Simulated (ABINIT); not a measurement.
## CsPbCl3 (Pm-3m): G0W0 with and without spin-orbit coupling

Aim: spinor G0W0 for CsPbCl3 (Pm-3m) beside the scalar-relativistic result.

Method: PBE and many-body steps on it, plane waves, in ABINIT 10.8.3.

## Step 1: The starting structure

Symmetry: Pm-3m, No. 221, cubic system. The conventional cell has a = 5.605 Å, b = 5.605 Å, c = 5.605 Å, α = 90.00°, β = 90.00°, γ = 90.00°. Cs has 12 Cl at 3.96 Å nearest. Pb has 6 Cl at 2.80 Å nearest. Nearest to Cl lie 2 Pb at 2.80 Å and 4 Cs at 3.96 Å. Farther neighbours and most contacts between anions are not listed.

The cell and positions come from the Crystallography Open Database and are kept as given unless a step says otherwise. Spin-orbit coupling is left out unless a step names it.

## Step 2: Empty states on the mesh, 2×2×2 mesh, 202 bands

This step: ABINIT 10.8.3; DFT, PBE, plane waves, norm-conserving pseudopotentials.

The sums over transitions need many empty states on a uniform mesh; this step solves for them.

Input file run.abi:

```
acell 3*1.0 Angstrom
rprim 
  5.605000000000 0.000000000000 0.000000000000
  0.000000000000 5.605000000000 0.000000000000
  0.000000000000 0.000000000000 5.605000000000
ntypat 3
znucl 55 82 17
natom 5
typat 1 2 3 3 3
xred 
  0.000000000000 0.000000000000 0.000000000000
  0.500000000000 0.500000000000 0.500000000000
  0.500000000000 0.500000000000 0.000000000000
  0.000000000000 0.500000000000 0.500000000000
  0.500000000000 0.000000000000 0.500000000000
pp_dirpath "pseudos"
pseudos "Cs.upf, Pb.upf, Cl.upf"
ecut 32
ngkpt 2 2 2
nshiftk 1
shiftk 0 0 0
kptopt 1
chksymbreak 0
iscf -2
irdden 1
istwfk *1
nband 202
nbdbuf 18
tolwfr 1e-09
nstep 60
prtvol 0
indata_prefix "in"
outdata_prefix "out"
tmpdata_prefix "tmp"
```

Launch:

```console
OMP_NUM_THREADS=1 mpirun -n 4 abinit run.abi > log
```

Numbers of over 12 decimals in the logs are rounded to 6 here.

Log:

```text
.Version 10.8.3 of ABINIT. v10.8.2 released Aug 2026.

 Symmetries : space group Pm -3 m (#221); Bravais cP (primitive cubic)
[... echo of the input left out ...]
== DATASET  1 ==================================================================
-   mpi_nproc: 4, omp_nthreads: 1 (-1 if OMP is not activated)

--- !DatasetInfo
iteration_state: {dtset: 1, }
dimensions: {natom: 5, nkpt: 4, mband: 202, nsppol: 1, nspinor: 1, nspden: 1, mpw: 10280, }
cutoff_energies: {ecut:  32.0, pawecutdg:  -1.0, }
[...]
1.82368    1.82368    1.82368    1.83763    1.86660    1.91410    1.91411    1.91414
   1.91511    1.91511    1.91513    1.92959    1.92963    1.94325    1.94346    1.94672
   1.94690    1.94851
 prteigrs : prtvol=0 or 1, do not print more k-points.

== END DATASET(S) ==============================================================
================================================================================

 -outvars: echo values of variables after computation  --------
            nband         202
             nkpt           4
          spgroup         221
 [... the other variables as echoed above ...]

 Calculation completed.
```

Elapsed: 2.3 min, on 4 MPI ranks of Arm Neoverse V1, shared host; peak memory 0.54 GiB.

Numbers from this step:

- gap: 1.932 eV
- k of the valence top: 0.5, 0.5, 0.5
- k of the conduction bottom: 0.5, 0.5, 0.5
- least direct gap: 1.932 eV
- k points computed: 4
- lowest point of the top converged band, above the valence top: 46.75 eV

On this mesh the gap is 1.932 eV.

The density comes from a self-consistent run that is not shown.

## Step 3: Screening, 2×2×2 mesh, 184 bands, screening to 119.7 eV

The RPA dielectric matrix is built and inverted for each q.

This step: RPA screening on PBE, plane waves, norm-conserving pseudopotentials.

run.abi, as its differences from that of step 2:

```diff
@@ -23,10 +23,11 @@
 chksymbreak 0
-iscf -2
-irdden 1
 istwfk *1
-nband 202
-nbdbuf 18
-tolwfr 1e-09
-nstep 60
-prtvol 0
+occopt 1
+irdwfk 1
+optdriver 3
+nband 184
+ecuteps 4.4
+inclvkb 0
+awtr 1
+symchi 1
 indata_prefix "in"
```

Log:

```text
.Version 10.8.3 of ABINIT. v10.8.2 released Aug 2026.

 Symmetries : space group Pm -3 m (#221); Bravais cP (primitive cubic)
[... echo of the input left out ...]
== DATASET  1 ==================================================================
-   mpi_nproc: 4, omp_nthreads: 1 (-1 if OMP is not activated)

--- !DatasetInfo
iteration_state: {dtset: 1, }
dimensions: {natom: 5, nkpt: 4, mband: 184, nsppol: 1, nspinor: 1, nspden: 1, mpw: 10280, }
cutoff_energies: {ecut:  32.0, pawecutdg:  -1.0, }
electrons: {nelect:   5.20000000E+01, charge:   0.00000000E+00, occopt:   1.00000000E+00, tsmear:   1.00000000E-02, }

 SCREENING: Calculation of the susceptibility and dielectric matrices

 Based on a program developped by R.W. Godby, V. Olevano, G. Onida, and L. Reining.
 Incorporated in ABINIT by V. Olevano, G.-M. Rignanese, and M. Torrent.
.Using double precision arithmetic ; gwpc =  8

[... cell and pseudopotentials left out ...]
--------------------------------------------------------------------------------

 ==== K-mesh for the wavefunctions ====
 Number of points in the irreducible wedge :     4
[... list of points left out ...]
 Together with 48 symmetry operations and time-reversal symmetry
 yields     8 points in the full Brillouin Zone.

 ==== Q-mesh for the screening function ====
 Number of points in the irreducible wedge :     4
[... list of points left out ...]
 Together with 48 symmetry operations and time-reversal symmetry
 yields     8 points in the full Brillouin Zone.

 setmesh: FFT mesh size selected  =    40x   40x   40
          total number of points  =        64000

 vcoul_init : cutoff-mode = AUXILIARY_FUNCTION
 q-points for optical limit:   1
     1)      0.000010    0.000020    0.000030

- screening: taking advantage of time-reversal symmetry
- Maximum band index for partially occupied states nbvw = 26
- Remaining bands to be divided among processors   nbcw = 158
- Number of bands treated by each node ~39

 Number of electrons calculated from density =   52.0000; Expected =   52.0000
 average of density, n =  0.043760
 r_s =    1.7604
 omega_plasma =   20.1788 [eV]

 calculating chi0 at frequencies [eV] :
  1    0.000000E+00    0.000000E+00
  2    0.000000E+00    2.017881E+01

--------------------------------------------------------------------------------
  q-point number  1        q = ( 0.000000, 0.000000, 0.000000) [r.l.u.]
--------------------------------------------------------------------------------
[... chi0 elements left out ...]
 For q-point:  0.000010 0.000020 0.000030
  dielectric constant =   7.4008
  dielectric constant without local fields =   8.4619

  Average fulfillment of the sum rule on Im[epsilon] for q-point    1 :     65.43  [%]
[... wings left out ...]
  q-point number  2        q = ( 0.500000, 0.000000, 0.000000) [r.l.u.]
--------------------------------------------------------------------------------
[... chi0 elements left out ...]
  Average fulfillment of the sum rule on Im[epsilon] for q-point    2 :     71.85  [%]

 [... 2 further q-points ...]
```

Wall time 42 s (4 MPI ranks); peak memory 1.6 GiB.

This step gave:

```
ε∞ with local fields, on this mesh, along the program's q direction : 7.401
the same without local fields                                       : 8.462
plasma frequency                                                    : 20.18 eV
plane waves in the screening matrix                                 : 515
```

Local fields lower ε∞ by 13 %. On a Γ-centred mesh this coarse the value itself is usually too large, while a short band sum pulls it down.

## Step 4: Scalar-relativistic

The self-energy is evaluated for the states that the input lists, and the levels follow from it, in one-shot runs by the linearised quasiparticle equation.

This step: G0W0 on PBE, plane waves, norm-conserving pseudopotentials.

run.abi, as its differences from that of step 3:

```diff
@@ -26,8 +26,17 @@
 irdwfk 1
-optdriver 3
+optdriver 4
 nband 184
+gwcalctyp 0
+ecutsigx 32
+symsigma 1
+nkptgw 2
+kptgw 
+  0.5000000000 0.5000000000 0.5000000000
+  0.0000000000 0.0000000000 0.0000000000
+bdgw 
+  23 29
+  24 29
 ecuteps 4.4
-inclvkb 0
-awtr 1
-symchi 1
+irdscr 1
+ppmodel 1
 indata_prefix "in"
```

Log:

```text
.Version 10.8.3 of ABINIT. v10.8.2 released Aug 2026.

 Symmetries : space group Pm -3 m (#221); Bravais cP (primitive cubic)
[... echo of the input left out ...]
== DATASET  1 ==================================================================
-   mpi_nproc: 4, omp_nthreads: 1 (-1 if OMP is not activated)

--- !DatasetInfo
iteration_state: {dtset: 1, }
dimensions: {natom: 5, nkpt: 4, mband: 184, nsppol: 1, nspinor: 1, nspden: 1, mpw: 10280, }
cutoff_energies: {ecut:  32.0, pawecutdg:  -1.0, }
electrons: {nelect:   5.20000000E+01, charge:   0.00000000E+00, occopt:   1.00000000E+00, tsmear:   1.00000000E-02, }

 SIGMA: Calculation of the GW corrections

 Based on a program developped by R.W. Godby, V. Olevano, G. Onida, and L. Reining.
 Incorporated in ABINIT by V. Olevano, G.-M. Rignanese, and M. Torrent.
.Using double precision arithmetic ; gwpc =  8

[... cell and pseudopotentials left out ...]
--------------------------------------------------------------------------------

 ==== K-mesh for the wavefunctions ====
 Number of points in the irreducible wedge :     4
[... list of points left out ...]
 Together with 48 symmetry operations and time-reversal symmetry
 yields     8 points in the full Brillouin Zone.

 ==== Q-mesh for screening function ====
 Number of points in the irreducible wedge :     4
[... list of points left out ...]
 Together with 48 symmetry operations and time-reversal symmetry
 yields     8 points in the full Brillouin Zone.

 vcoul_init : cutoff-mode = AUXILIARY_FUNCTION
 q-points for optical limit:   1
     1)      0.000010    0.000020    0.000030
 setmesh: FFT mesh size selected  =    54x   54x   54
          total number of points  =       157464

 Number of electrons calculated from density =   52.0000; Expected =   52.0000
 average of density, n =  0.043760
 r_s =    1.7604
 omega_plasma =   20.1788 [eV]

 === KS Band Gaps ===
  >>>> For spin  1
   Minimum direct gap =   1.9318 [eV], located at k-point      :   0.5000  0.5000  0.5000
   Fundamental gap    =   1.9318 [eV], Top of valence bands at :   0.5000  0.5000  0.5000
                                       Bottom of conduction at :   0.5000  0.5000  0.5000
 SIGMA fundamental parameters:
 PLASMON POLE MODEL  1
 number of plane-waves for SigmaX                10251
 number of plane-waves for SigmaC and W            515
 number of plane-waves for wavefunctions         10251
 number of bands                                   184
 number of independent spin polarizations            1
 number of spinorial components                      1
 number of k-points in IBZ                           4
 number of q-points in IBZ                           4
 number of symmetry operations                      48
 number of k-points in BZ                            8
 number of q-points in BZ                            8
 number of frequencies for dSigma/dE                 9
 frequency step for dSigma/dE [eV]                0.25
 number of omega for Sigma on real axis              0
 max omega for Sigma on real axis  [eV]           0.00
 zcut for avoiding poles [eV]                     0.10

 EPSILON^-1 parameters (SCR file):
 dimension of the eps^-1 matrix on file            515
 dimension of the eps^-1 matrix used               515
 number of plane-waves for wavefunctions         10251
 number of bands                                   184
 number of q-points in IBZ                           4
 number of frequencies                               2
 number of real frequencies                          1
 number of imag frequencies                          1

 matrix elements of self-energy operator (all in [eV])

 Perturbative Calculation

--- !SelfEnergy_ee
iteration_state: {dtset: 1, }
kpoint     : [   0.500,    0.500,    0.500, ]
spin       : 1
KS_gap     :    1.932
QP_gap     :    3.182
Delta_QP_KS:    1.250
data: !SigmaeeData |
     Band     E0 <VxcDFT>   SigX SigC(E0)      Z dSigC/dE  Sig(E)    E-E0       E
       23   0.573 -14.257 -18.504   3.045   0.775  -0.290 -15.188  -0.932  -0.359
       24   0.573 -14.257 -18.504   3.045   0.775  -0.290 -15.188  -0.932  -0.359
       25   0.573 -14.257 -18.504   3.045   0.775  -0.290 -15.188  -0.932  -0.359
       26   2.787 -15.725 -17.975   1.730   0.796  -0.256 -16.139  -0.414   2.373
       27   4.719 -10.379  -6.296  -3.069   0.824  -0.213  -9.543   0.836   5.555
       28   4.719 -10.379  -6.296  -3.069   0.824  -0.213  -9.543   0.836   5.555
[...]
--- !SelfEnergy_ee
iteration_state: {dtset: 1, }
kpoint     : [   0.000,    0.000,    0.000, ]
spin       : 1
KS_gap     :    5.879
QP_gap     :    7.120
Delta_QP_KS:    1.241
data: !SigmaeeData |
     Band     E0 <VxcDFT>   SigX SigC(E0)      Z dSigC/dE  Sig(E)    E-E0       E
[...]
27   6.131  -6.348  -2.686  -3.295   0.845  -0.183  -6.038   0.310   6.441
       28   7.070  -6.633  -2.878  -3.180   0.846  -0.182  -6.147   0.486   7.556
       29   7.070  -6.633  -2.878  -3.180   0.846  -0.182  -6.147   0.486   7.556

== END DATASET(S) ==============================================================
================================================================================

 -outvars: echo values of variables after computation  --------
           etotal      0.0000000000E+00
            nband         184
             nkpt           4
          spgroup         221
 [... the other variables as echoed above ...]

 Calculation completed.
```

Elapsed: 45 s, on 4 MPI ranks; peak memory 1.7 GiB; 2.8 min of CPU time.

Numbers from this step:

```yaml
g0w0_gap_on_the_points_computed: 3.182 eV
starting_gap_on_the_mesh: 1.932 eV
k_of_the_valence_top: 0.5, 0.5, 0.5
k_of_the_conduction_bottom: 0.5, 0.5, 0.5
z_at_the_valence_top: 0.796
z_at_the_conduction_bottom: 0.824
least_direct_g0w0_gap_on_the_computed_points: 3.182 eV
```

The gap on the mesh goes from 1.93 eV to 3.18 eV, a correction of +1.25 eV.

## Step 5: Empty states on the mesh, 2×2×2 mesh, 404 bands

This step: DFT, PBE with spin-orbit coupling, plane waves, norm-conserving pseudopotentials.

run.abi, as its differences from that of step 4:

```diff
@@ -18,2 +18,3 @@
 ecut 32
+nspinor 2
 ngkpt 2 2 2
@@ -23,20 +24,10 @@
 chksymbreak 0
+iscf -2
+irdden 1
 istwfk *1
-occopt 1
-irdwfk 1
-optdriver 4
-nband 184
-gwcalctyp 0
-ecutsigx 32
-symsigma 1
-nkptgw 2
-kptgw 
-  0.5000000000 0.5000000000 0.5000000000
-  0.0000000000 0.0000000000 0.0000000000
-bdgw 
-  23 29
-  24 29
-ecuteps 4.4
-irdscr 1
-ppmodel 1
+nband 404
+nbdbuf 36
+tolwfr 1e-09
+nstep 60
+prtvol 0
 indata_prefix "in"
```

Log:

```text
.Version 10.8.3 of ABINIT. v10.8.2 released Aug 2026.

 Symmetries : space group Pm -3 m (#221); Bravais cP (primitive cubic)
[... echo of the input left out ...]
== DATASET  1 ==================================================================
-   mpi_nproc: 4, omp_nthreads: 1 (-1 if OMP is not activated)

--- !DatasetInfo
iteration_state: {dtset: 1, }
dimensions: {natom: 5, nkpt: 4, mband: 404, nsppol: 1, nspinor: 2, nspden: 1, mpw: 10280, }
cutoff_energies: {ecut:  32.0, pawecutdg:  -1.0, }
[...]
1.91502    1.91503    1.91503    1.91506    1.91560    1.91560    1.92978    1.92980
   1.92982    1.93007    1.94103    1.94139    1.94321    1.94340    1.94379    1.94411
   1.94426    1.94448    1.94805    1.95826
 prteigrs : prtvol=0 or 1, do not print more k-points.

== END DATASET(S) ==============================================================
================================================================================

 -outvars: echo values of variables after computation  --------
            nband         404
             nkpt           4
          spgroup         221
 [... the other variables as echoed above ...]

 Calculation completed.
```

Elapsed: 15 min, on 4 MPI ranks; peak memory 0.97 GiB; 61 min of CPU time.

This step gave:

* gap: 0.6966 eV
* k of the valence top: 0.5, 0.5, 0.5
* k of the conduction bottom: 0.5, 0.5, 0.5
* least direct gap: 0.6966 eV
* k points computed: 4
* lowest point of the top converged band, above the valence top: 46.63 eV

On this mesh the gap is 0.697 eV.

The density comes from a self-consistent run that is not shown, made with spin-orbit coupling and fully relativistic files.

## Step 6: Screening, 2×2×2 mesh, 368 bands, screening to 119.7 eV

This step: RPA screening on PBE with spin-orbit coupling, plane waves, norm-conserving pseudopotentials.

run.abi, as its differences from that of step 5:

```diff
@@ -24,10 +24,11 @@
 chksymbreak 0
-iscf -2
-irdden 1
 istwfk *1
-nband 404
-nbdbuf 36
-tolwfr 1e-09
-nstep 60
-prtvol 0
+occopt 1
+irdwfk 1
+optdriver 3
+nband 368
+ecuteps 4.4
+inclvkb 0
+awtr 1
+symchi 1
 indata_prefix "in"
```

Log:

```text
.Version 10.8.3 of ABINIT. v10.8.2 released Aug 2026.

 Symmetries : space group Pm -3 m (#221); Bravais cP (primitive cubic)
[... echo of the input left out ...]
== DATASET  1 ==================================================================
-   mpi_nproc: 4, omp_nthreads: 1 (-1 if OMP is not activated)

--- !DatasetInfo
iteration_state: {dtset: 1, }
dimensions: {natom: 5, nkpt: 4, mband: 368, nsppol: 1, nspinor: 2, nspden: 1, mpw: 10280, }
cutoff_energies: {ecut:  32.0, pawecutdg:  -1.0, }
electrons: {nelect:   5.20000000E+01, charge:   0.00000000E+00, occopt:   1.00000000E+00, tsmear:   1.00000000E-02, }

 SCREENING: Calculation of the susceptibility and dielectric matrices

 Based on a program developped by R.W. Godby, V. Olevano, G. Onida, and L. Reining.
 Incorporated in ABINIT by V. Olevano, G.-M. Rignanese, and M. Torrent.
.Using double precision arithmetic ; gwpc =  8

[... cell and pseudopotentials left out ...]
--------------------------------------------------------------------------------

 ==== K-mesh for the wavefunctions ====
 Number of points in the irreducible wedge :     4
[... list of points left out ...]
 Together with 48 symmetry operations and time-reversal symmetry
 yields     8 points in the full Brillouin Zone.

 ==== Q-mesh for the screening function ====
 Number of points in the irreducible wedge :     4
[... list of points left out ...]
 Together with 48 symmetry operations and time-reversal symmetry
 yields     8 points in the full Brillouin Zone.

 setmesh: FFT mesh size selected  =    40x   40x   40
          total number of points  =        64000

 vcoul_init : cutoff-mode = AUXILIARY_FUNCTION
 q-points for optical limit:   1
     1)      0.000010    0.000020    0.000030

- screening: taking advantage of time-reversal symmetry
- Maximum band index for partially occupied states nbvw = 52
- Remaining bands to be divided among processors   nbcw = 316
- Number of bands treated by each node ~79

 Number of electrons calculated from density =   52.0000; Expected =   52.0000
 average of density, n =  0.043760
 r_s =    1.7604
 omega_plasma =   20.1788 [eV]

 calculating chi0 at frequencies [eV] :
  1    0.000000E+00    0.000000E+00
  2    0.000000E+00    2.017881E+01

--------------------------------------------------------------------------------
  q-point number  1        q = ( 0.000000, 0.000000, 0.000000) [r.l.u.]
--------------------------------------------------------------------------------
[... chi0 elements left out ...]
 For q-point:  0.000010 0.000020 0.000030
  dielectric constant =  23.8491
  dielectric constant without local fields =  26.5035

  Average fulfillment of the sum rule on Im[epsilon] for q-point    1 :     66.16  [%]
[... wings left out ...]
  q-point number  2        q = ( 0.500000, 0.000000, 0.000000) [r.l.u.]
--------------------------------------------------------------------------------
[... chi0 elements left out ...]
  Average fulfillment of the sum rule on Im[epsilon] for q-point    2 :     73.19  [%]

 [... 2 further q-points ...]
```

Wall time 4 min (4 MPI ranks); peak memory 5.2 GiB.

Numbers from this step:

- ε∞ with local fields, on this mesh, along the program's q direction: 23.85
- the same without local fields: 26.50
- plasma frequency: 20.18 eV
- plane waves in the screening matrix: 515

(Part 1 of 2 ends here.)

[Paths, hosts, dates, memory and timing lines, banners, echoed tables and standing remarks are left out of the program output.]

[Logs are printed without paths, hosts, clocks, repeated set-up lines and the standing remarks that a program may print on its own settings, such as how far it seeks lower states.]

[Runs of the session that timed out or met a known fault of the program may be left out.]

[Hosts, paths, dates, database ids (printed as entryN), source tags and the programs' standing remarks are cut or masked in the printed files.]

[G0W0 gaps are taken among the corrected bands and points alone; a level outside them can change the order at an edge.]

[Where the unnamed code stands beside ABINIT at settings called matched, ABINIT's density can come from a denser mesh and the files from another edition; pairs whose starting gaps differed by over 0.03 eV were left out, so agreement reads better than it is.]
